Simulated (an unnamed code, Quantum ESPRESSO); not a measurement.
The system is CsCaH3, space group Pm-3m.

```cif
data_structure
_symmetry_space_group_name_H-M 'P 1'
_symmetry_Int_Tables_number 1
_cell_length_a 4.4657
_cell_length_b 4.4657
_cell_length_c 4.4657
_cell_angle_alpha 90.000
_cell_angle_beta 90.000
_cell_angle_gamma 90.000
_cell_volume 89.05
loop_
_atom_site_label
_atom_site_type_symbol
_atom_site_fract_x
_atom_site_fract_y
_atom_site_fract_z
_atom_site_occupancy
Cs1 Cs 0.00000 0.00000 0.00000 1
Ca2 Ca 0.50000 0.50000 0.50000 1
H3 H 0.50000 0.00000 0.50000 1
H4 H 0.00000 0.50000 0.50000 1
H5 H 0.50000 0.50000 0.00000 1
```

Computed with Quantum ESPRESSO 7.5: DFT LDA, scalar-relativistic, plane waves, GBRV ultrasoft pseudopotentials. Settings: cutoff 40 Ry, 4×4×4 k-mesh, fixed occupations, response threshold 1.00e-18, field response on, 2×2×2 q-mesh.

Question: Predict the Born charge (rows field, columns displacement), before the sum rule.

Neutrality makes the Born charges add up to zero, which they do to 0.02 e. The most electronegative element, H, alone carries negative charge. Symmetry leaves 3 kinds of site among the 5 atoms, and equivalent atoms share their principal values. Mean Born charge (rows field, columns displacement), before the sum rule: Cs1 1.09, Ca2 1.93, H3 -1.01 e.

Born charge (rows field, columns displacement), before the sum rule (e), principal values of the symmetric part by kind of site:

| atom | atoms with these values | low | middle | high | mean |
| --- | --- | --- | --- | --- | --- |
| Cs1 | 1 | 1.09 | 1.09 | 1.09 | 1.09 |
| Ca2 | 1 | 1.93 | 1.93 | 1.93 | 1.93 |
| H3 | 3 | -1.10 | -0.97 | -0.97 | -1.01 |

In full for H3:

```
-0.97  0.00  0.00
 0.00 -1.10  0.00
 0.00  0.00 -0.97
```

Measured cost of this study's runs, whether or not they are used above (LDA, CsCaH3, 5 atoms, k-mesh 4×4×4, cutoff 40 Ry), all on 4 MPI ranks of Arm Neoverse V1, shared host:

| program | run | q-mesh | wall time |
| --- | --- | --- | --- |
| Quantum ESPRESSO's pw.x | SCF | – | 4.5 s |
| Quantum ESPRESSO's ph.x | phonons by linear response | 2×2×2 | 9.3 min |

Each time is that of one step. Some steps read the files of earlier runs, which need not all be listed here.

[Host names and launcher messages were left out of these logs when they were recorded.]

[Logs are printed without paths, hosts, clocks, repeated set-up lines and the standing remarks that a program may print on its own settings, such as how far it seeks lower states.]

[Hosts, paths, dates, database ids (printed as entryN), source tags and the programs' standing remarks are cut or masked in the printed files.]
